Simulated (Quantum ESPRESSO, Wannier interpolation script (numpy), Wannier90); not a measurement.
# TaC: spin Hall conductivity from Wannier functions, part 2 of 2

Aim: the intrinsic spin Hall conductivity of TaC and its change with filling.

Quantum ESPRESSO and Wannier90; PBE, plane waves, spinors with spin–orbit coupling; Wannier interpolation.

So far. Step 2 (Self-consistent run): The run, held to time reversal, converged; its Fermi energy lies at 20.21 eV on this program's zero.

The database entry behind the starting cell differs from later determinations by our own check (0.1 to 0.3 % short, probably kX units), so it need not match the best structure at ambient conditions.

## (7) Check of the interpolation

Level of this step: PBE plane-wave DFT on spinors with spin-orbit coupling, PseudoDojo norm-conserving fully relativistic potentials; Wannier interpolation (Wannier90).

Before any sum the model is held against the path.

Contents of w.win:

```
(the same file with)
geninterp = true
```

The run is started by

```console
> OMP_NUM_THREADS=1 postw90.x w > geninterp.out
```

Output:

```text
[excerpt: banners, tables of k-points and intermediate centres left out]
                                    SYSTEM
                                    ------
                              Lattice Vectors (Ang)
                    a_1     0.000000   2.223000   2.223000
                    a_2     2.223000   0.000000   2.223000
                    a_3     2.223000   2.223000   0.000000
                   Unit Cell Volume:      21.97093  (Ang^3)
                        Reciprocal-Space Vectors (Ang^-1)
                    b_1    -1.413222   1.413222   1.413222
                    b_2     1.413222  -1.413222   1.413222
                    b_3     1.413222   1.413222  -1.413222
 *----------------------------------------------------------------------------*
 |   Site       Fractional Coordinate          Cartesian Coordinate (Ang)     |
 +----------------------------------------------------------------------------+
 | ta   1   0.00000   0.00000   0.00000   |    0.00000   0.00000   0.00000    |
 | c    1   0.50000   0.50000   0.50000   |    2.22300   2.22300   2.22300    |
 *----------------------------------------------------------------------------*
 *-------------------------------- POSTW90 -----------------------------------*
 |  Number of Wannier Functions               :                26             |
 |  Number of electrons per state             :                 1             |
 |  Scissor shift applied to conduction bands :             0.000             |
 |  Number of valence bands                   :       not defined             |
 |  Fermi energy (eV)                         :             0.000             |
 |  Output verbosity (1=low, 5=high)          :                 1             |
 |  Timing Level (1=low, 5=high)              :                 1             |
[... cut ...]
 |  Global interpolation k-points defined     :                 F             |
 *----------------------------------------------------------------------------*
 *----------------------------------------------------------------------------*
 *------------------------Generic Band Interpolation--------------------------*
 |  Compute Properties at given k-points      :                 T             |
 |  Calculate band gradients                  :                 F             |
 |  Write data into a single file             :                 T             |
 *----------------------------------------------------------------------------*
 *---------------------------------- K-MESH ----------------------------------*
 +----------------------------------------------------------------------------+
 |                    Distance to Nearest-Neighbour Shells                    |
 |                    ------------------------------------                    |
 |          Shell             Distance (Ang^-1)          Multiplicity         |
 |          -----             -----------------          ------------         |
 +----------------------------------------------------------------------------+
 | The b-vectors are chosen automatically                                     |
 | The following shells are used:                       1                     |
 +----------------------------------------------------------------------------+
 |                        Shell   # Nearest-Neighbours                        |
 |                        -----   --------------------                        |
 |                          1               8                                 |
 +----------------------------------------------------------------------------+
 | Completeness relation is fully satisfied [Eq. (B1), PRB 56, 12847 (1997)]  |
 +----------------------------------------------------------------------------+
 |                  b_k Vectors (Ang^-1) and Weights (Ang^2)                  |
 |                  ----------------------------------------                  |
 |            No.         b_k(x)      b_k(y)      b_k(z)        w_b           |
 |            ---        --------------------------------     --------        |
 +----------------------------------------------------------------------------+
 |                           b_k Directions (Ang^-1)                          |
 |                           -----------------------                          |
 |            No.           x           y           z                         |
 |            ---        --------------------------------                     |
 +----------------------------------------------------------------------------+
 Reading restart information from file w.chk :
 written on   at 02:42:45 ... done
 *---------------------------------------------------------------------------*
 |                      Generic Band Interpolation routines                  |
 *---------------------------------------------------------------------------*
 |                                All done.                                  |
 *---------------------------------------------------------------------------*
 *===========================================================================*
 *===========================================================================*
 All done: postw90 exiting
```

Wannier model against the run's bands. Electronic bands along the path, in eV, zero at the Fermi level; # counts the bands kept:

| point | #7 | #8 | #9 | #10 | #11 | #12 | #13 | #14 |
| --- | --- | --- | --- | --- | --- | --- | --- | --- |
| Γ | -0.87 | -0.87 | -0.64 | -0.64 | -0.64 | -0.64 | 0.55 | 0.55 |
| halfway | -2.48 | -2.48 | 1.37 | 1.37 | 2.91 | 2.91 | 3.24 | 3.24 |
| X | -1.72 | -1.72 | 2.46 | 2.46 | 3.79 | 3.79 | 4.29 | 4.29 |
| halfway | -1.79 | -1.79 | 3.60 | 3.60 | 3.71 | 3.71 | 4.29 | 4.29 |
| U | -0.79 | -0.79 | 2.97 | 2.97 | 3.98 | 3.98 | 6.35 | 6.35 |
| halfway | 1.27 | 1.27 | 1.41 | 1.41 | 3.98 | 3.98 | 5.97 | 5.97 |
| K | -0.79 | -0.79 | 2.97 | 2.97 | 3.98 | 3.98 | 6.35 | 6.35 |
| halfway | -0.06 | -0.06 | 1.88 | 1.88 | 2.24 | 2.24 | 3.96 | 3.96 |
| Γ | -0.87 | -0.87 | -0.64 | -0.64 | -0.64 | -0.64 | 0.55 | 0.55 |
| halfway | 0.18 | 0.18 | 0.25 | 0.25 | 0.84 | 0.84 | 5.98 | 5.98 |
| L | 2.58 | 2.58 | 2.59 | 2.59 | 3.88 | 3.88 | 6.63 | 6.63 |

The same for DFT:

| point | #7 | #8 | #9 | #10 | #11 | #12 | #13 | #14 |
| --- | --- | --- | --- | --- | --- | --- | --- | --- |
| Γ | -0.87 | -0.87 | -0.64 | -0.64 | -0.64 | -0.64 | 0.55 | 0.55 |
| X | -1.73 | -1.73 | 2.46 | 2.46 | 3.75 | 3.75 | 4.23 | 4.23 |
| U | -0.80 | -0.80 | 2.97 | 2.97 | 3.86 | 3.86 | 6.18 | 6.18 |
| K | -0.80 | -0.80 | 2.97 | 2.97 | 3.86 | 3.86 | 6.18 | 6.18 |
| Γ | -0.87 | -0.87 | -0.64 | -0.64 | -0.64 | -0.64 | 0.55 | 0.55 |
| L | 2.54 | 2.54 | 2.56 | 2.56 | 3.64 | 3.64 | 5.10 | 5.10 |

This step gave:

```yaml
miss_along_the_path_near_the_fermi_energy_r_m_s: 0.0278 eV
miss_along_the_path_near_the_fermi_energy_largest: 0.1143 eV
```

## (8) Interpolation on dense meshes

Now the model is summed over the zone. Several meshes show the convergence; the finer ones use the symmetry of the state to skip equivalent points.

A script takes Wannier90's subspace and gauge as they are, with no iterations of its own, and reads the exact spin matrices. Pairs of states closer than 0.02 eV are damped in the spin and orbital sums (the key broadening serves the optics alone). Meshes are rounded to multiples of the Wannier mesh, and the results are averaged over the point group, which imposes its zeros and equalities. The key l_leaves_out drops the listed p shells from the orbital operator. 

Contents of berry.in:

```
seed = w
model = wannier90
reduce_mesh = true
fermi_energy = 20.21118
temperature = 300
threads = 4
electrons = 9
meshes = 40 40 40  80 80 80  120 120 120
outer_window = 4.98 61.47
frozen_window = 4.98 23.21
l_leaves_out = 2  # p shells of the metals
broadening = 0.2
```

The run is started by

```console
> python berry.py berry.in
```

Output:

```text
Wannier interpolation of Berry-phase quantities

 bands 54, functions 26, k-points 125 (5 5 5), neighbours 8
 states in the outer window: 46 to 52; frozen: 10 to 18
 subspace: Omega_I = 20.1127 A^2 [...]; least singular value of the projections 4.10e-02; [...]; share on the trial orbitals 0.9721
 total spread 35.5717 A^2
   n      centre (A)                     spread (A^2)
   1    0.0000    0.0000    0.0000     2.1631
   2    0.0000    0.0000    0.0000     2.1631
   3    0.0000    0.0000    0.0000     2.3185
   4    0.0000    0.0000    0.0000     2.3185
   5    0.0000    0.0000    0.0000     2.3185
   6    0.0000    0.0000    0.0000     2.3185
[...]
sums are averaged over 96 operations of the point group (48 with time reversal)
 Fermi level of the model for 9 electrons at 300 K: 20.0281 eV (-183 meV from the typed one)

 anomalous Hall conductivity at the Fermi level (S/cm)
   mesh            T = 0: yz          zx          xy    |  T: yz          zx          xy       points summed
   40   40   40          0.0         0.0         0.0  |         0.0         0.0         0.0     64000
   80   80   80          0.0         0.0         0.0  |         0.0         0.0         0.0     18125
  120  120  120          0.0         0.0         0.0  |         0.0         0.0         0.0     51625
 mesh 40 40 40: spin Hall z:xy x:yz y:zx    -252.0    -252.0    -252.0; orbital    2127.4    2127.4    2127.4; Nernst   0.000   0.000   0.000
 mesh 80 80 80: spin Hall z:xy x:yz y:zx    -256.3    -256.3    -256.3; orbital    2129.1    2129.1    2129.1; Nernst   0.000   0.000   0.000
 mesh 120 120 120: spin Hall z:xy x:yz y:zx    -250.2    -250.2    -250.2; orbital    2127.9    2127.9    2127.9; Nernst   0.000   0.000   0.000
 largest part removed by the averaging on the shifted mesh 40 40 40 (noise of model and mesh): ahc 0, shc 7, ohc 18

 at the Fermi level, T = 300 K: states below 9.000, density of states 0.633 /eV a cell
[...]
plasma energies xx yy zz (eV):    8.216    8.216    8.216
[...]
spin Hall conductivity ((hbar/e) S/cm); rows current, columns field
   x         0.0        0.0        0.0
             0.0        0.0     -250.2
             0.0      250.2        0.0
   y         0.0        0.0      250.2
             0.0        0.0        0.0
          -250.2        0.0        0.0
   z         0.0     -250.2        0.0
           250.2        0.0        0.0
             0.0        0.0        0.0
 orbital (atom-centred) Hall conductivity ((hbar/e) S/cm); rows current, columns field
   x         0.0        0.0        0.0
             0.0        0.0     2127.9
             0.0    -2127.9        0.0
   y         0.0        0.0    -2127.9
             0.0        0.0        0.0
          2127.9        0.0        0.0
   z         0.0     2127.9        0.0
         -2127.9        0.0        0.0
             0.0        0.0        0.0
[...]
```

Counting electrons on the dense mesh moves the Fermi energy by -183 meV from the typed one; the mesh and smearing of the self-consistent run and the miss of the model all enter. All sums of the script use the moved value.

The model follows the run's bands within 1.5 eV of the Fermi energy to 28 meV r.m.s. and 114 meV at worst, inside the 50 and 400 meV that were set as limits.

On the meshes from coarse to fine the spin Hall component z:xy at 300 K reads -252, -256 and -250 (hbar/e) S/cm. The last step changes it by about 2 %, so at the Fermi energy the sum has settled for this model.

T = 300 K, mesh [120, 120, 120]. The spin Hall conductivity, z:xy = x:yz = y:zx by shift of the Fermi energy, zero at the neutral filling:

| shift of the Fermi energy (eV) | spin Hall conductivity, z:xy = x:yz = y:zx ((hbar/e) S/cm) |
| --- | --- |
| -1.50 | -435 |
| -1.35 | -344 |
| -1.20 | -300 |
| -1.05 | -257 |
| -0.95 | -287 |
| -0.80 | -355 |
| -0.65 | -315 |
| -0.50 | -269 |
| -0.35 | -257 |
| -0.20 | -252 |
| -0.05 | -250 |
| 0.00 | -250 |
| 0.05 | -252 |
| 0.20 | -258 |
| 0.35 | -268 |
| 0.50 | -283 |
| 0.65 | -303 |
| 0.80 | -328 |
| 0.95 | -358 |
| 1.05 | -377 |
| 1.20 | -398 |
| 1.35 | -399 |
| 1.50 | -365 |

Lorentzian half width 0.2 eV; sound only where both levels lie in the frozen window. Interband conductivity, Re xx = Re yy = Re zz against photon energy:

| photon energy (eV) | interband conductivity, Re xx = Re yy = Re zz (S/cm) |
| --- | --- |
| 0.000 | 711 |
| 0.200 | 832 |
| 0.400 | 1109 |
| 0.600 | 1335 |
| 0.800 | 1376 |
| 1.000 | 1581 |
| 1.200 | 1895 |
| 1.400 | 2088 |
| 1.600 | 2178 |
| 1.800 | 2251 |
| 2.000 | 2243 |
| 2.200 | 2174 |
| 2.400 | 2155 |
| 2.600 | 2237 |
| 2.800 | 2409 |
| 3.000 | 2649 |
| 3.200 | 2942 |
| 3.400 | 3279 |
| 3.600 | 3693 |
| 3.800 | 4256 |
| 4.000 | 5099 |
| 4.200 | 6396 |
| 4.400 | 7828 |
| 4.600 | 8926 |
| 4.800 | 9433 |
| 5.000 | 9446 |
| 5.200 | 9219 |
| 5.400 | 8922 |
| 5.600 | 8637 |
| 5.800 | 8401 |
| 6.000 | 8311 |

## (9) Spin Hall conductivity by postw90

postw90 gives one component by its own formula, as a check of size and sign.

Contents of w.win:

```
(the same file with)
berry = true
berry_task = shc
shc_method = qiao
berry_kmesh = 20 20 20
shc_alpha = 1
shc_beta = 2
shc_gamma = 3
kubo_adpt_smr = false
kubo_smr_fixed_en_width = 0.05
fermi_energy_min = 19.2112
fermi_energy_max = 21.2112
fermi_energy_step = 0.1
```

The run is started by

```console
> OMP_NUM_THREADS=1 mpirun -n 4 postw90.x w > shc.out
```

Output:

```text
[excerpt: banners, tables of k-points and intermediate centres left out]
                                    SYSTEM
                                    ------
                              Lattice Vectors (Ang)
                    a_1     0.000000   2.223000   2.223000
                    a_2     2.223000   0.000000   2.223000
                    a_3     2.223000   2.223000   0.000000
                   Unit Cell Volume:      21.97093  (Ang^3)
                        Reciprocal-Space Vectors (Ang^-1)
                    b_1    -1.413222   1.413222   1.413222
                    b_2     1.413222  -1.413222   1.413222
                    b_3     1.413222   1.413222  -1.413222
 *----------------------------------------------------------------------------*
 |   Site       Fractional Coordinate          Cartesian Coordinate (Ang)     |
 +----------------------------------------------------------------------------+
 | ta   1   0.00000   0.00000   0.00000   |    0.00000   0.00000   0.00000    |
 | c    1   0.50000   0.50000   0.50000   |    2.22300   2.22300   2.22300    |
 *----------------------------------------------------------------------------*
 *-------------------------------- POSTW90 -----------------------------------*
 |  Number of Wannier Functions               :                26             |
 |  Number of electrons per state             :                 1             |
 |  Scissor shift applied to conduction bands :             0.000             |
 |  Number of valence bands                   :       not defined             |
 |  Fermi energy     :      21 steps from   19.211 to   21.211 eV             |
 |  Output verbosity (1=low, 5=high)          :                 1             |
 |  Timing Level (1=low, 5=high)              :                 1             |
[... cut ...]
 +----------------------------------------------------------------------------+
 | Completeness relation is fully satisfied [Eq. (B1), PRB 56, 12847 (1997)]  |
 +----------------------------------------------------------------------------+
 |                  b_k Vectors (Ang^-1) and Weights (Ang^2)                  |
 |                  ----------------------------------------                  |
 |            No.         b_k(x)      b_k(y)      b_k(z)        w_b           |
 |            ---        --------------------------------     --------        |
 +----------------------------------------------------------------------------+
 |                           b_k Directions (Ang^-1)                          |
 |                           -----------------------                          |
 |            No.           x           y           z                         |
 |            ---        --------------------------------                     |
 +----------------------------------------------------------------------------+
 Reading restart information from file w.chk :
 written on   at 02:42:45 ... done
 Reading overlaps from w.mmn in get_AA_R
 Reading spin matrices from w.spn in get_SS_R : Created
 Reading spin matrices from w.spn in get_SHC_R : Created
 Reading overlaps from w.mmn in get_SHC_R
 Properties calculated in module  b e r r y
   * Spin Hall Conductivity
     Qiao's SHC (Phys.Rev.B 98.214402)
     Fermi energy scan
 Calculation started
 Interpolation grid: 20 20 20
 Using fixed smearing
       fixed smearing width    0.050 eV
 Output data files related to Spin Hall conductivity:
   * w-shc-fermiscan.dat
 All done: postw90 exiting
```

T = 0 K, mesh [20, 20, 20]. Table of spin Hall conductivity, z:xy by shift of the Fermi energy, zero at the Fermi energy typed for the model:

| shift of the Fermi energy (eV) | spin Hall conductivity, z:xy ((hbar/e) S/cm) |
| --- | --- |
| -1.000 | -1067 |
| -0.900 | -216 |
| -0.800 | -226 |
| -0.700 | -226 |
| -0.600 | -213 |
| -0.500 | -210 |
| -0.400 | -206 |
| -0.300 | -171 |
| -0.200 | -225 |
| -0.100 | -220 |
| 0.000 | -213 |
| 0.100 | -206 |
| 0.200 | -1285 |
| 0.300 | -243 |
| 0.400 | -132 |
| 0.500 | -302 |
| 0.600 | -272 |
| 0.700 | -373 |
| 0.800 | -898 |
| 0.900 | -342 |
| 1.000 | -273 |

The scan is centred on the Fermi energy typed for the model. At zero temperature and on this coarse mesh it is a rough check: at zero shift it gives -213, and the dense sum at 300 K gave -250 for this component, at a Fermi energy moved by -183 meV. The two also damp close pairs of states differently (0.05 and 0.02 eV), which matters where spin–orbit splittings are that small.

## (10) Size in conductance quanta

The volume an atom is 10.99 Å³, and its cube root, d = 2.22 Å, serves as a length scale. One conductance quantum over that length gives (e²/h)/d = 3.874×10⁻⁵ S / 2.22×10⁻⁸ cm = 1745 S/cm. The computed -250 (ħ/e) × S/cm is -0.14 of that. For a sample with a resistivity of 50 μΩ cm (σ = 2×10⁴ S/cm, a value assumed for the example) the spin Hall angle, θ = (2e/ħ) σ_s/σ, would be 2 × -250/20000 = -2.5 %; authors who leave out the factor 2 quote half of that.

## (11) Summary of results

```json
{
  "spin Hall conductivity z:xy (spin:current,field) at 300 K": "-250 (hbar/e) S/cm",
  "Wannier functions": "26, miss along the path 28 meV r.m.s. near the Fermi energy"
}
```

**Reading.** The spin Hall conductivity z:xy is -250 (hbar/e) S/cm. Only the intrinsic part is computed; wherever there are carriers, scattering adds side-jump and skew parts of either sign.

[Logs and program files are shortened in this print: banners, set-up blocks, solver, clock and traceback lines can be left out without a mark of their own.]

[Logs are printed without paths, hosts, clocks, repeated set-up lines and the standing remarks that a program may print on its own settings, such as how far it seeks lower states.]

[Hosts, paths, dates, database ids (printed as entryN), source tags and the programs' standing remarks are cut or masked in the printed files.]

[Where a cell is said to come from a database of computed structures, the database is the Materials Project.]

[Lattice constants of own cells that a recipe calls measured were typed without a cited source.]

[This study's Quantum ESPRESSO runs used version 7.5.]
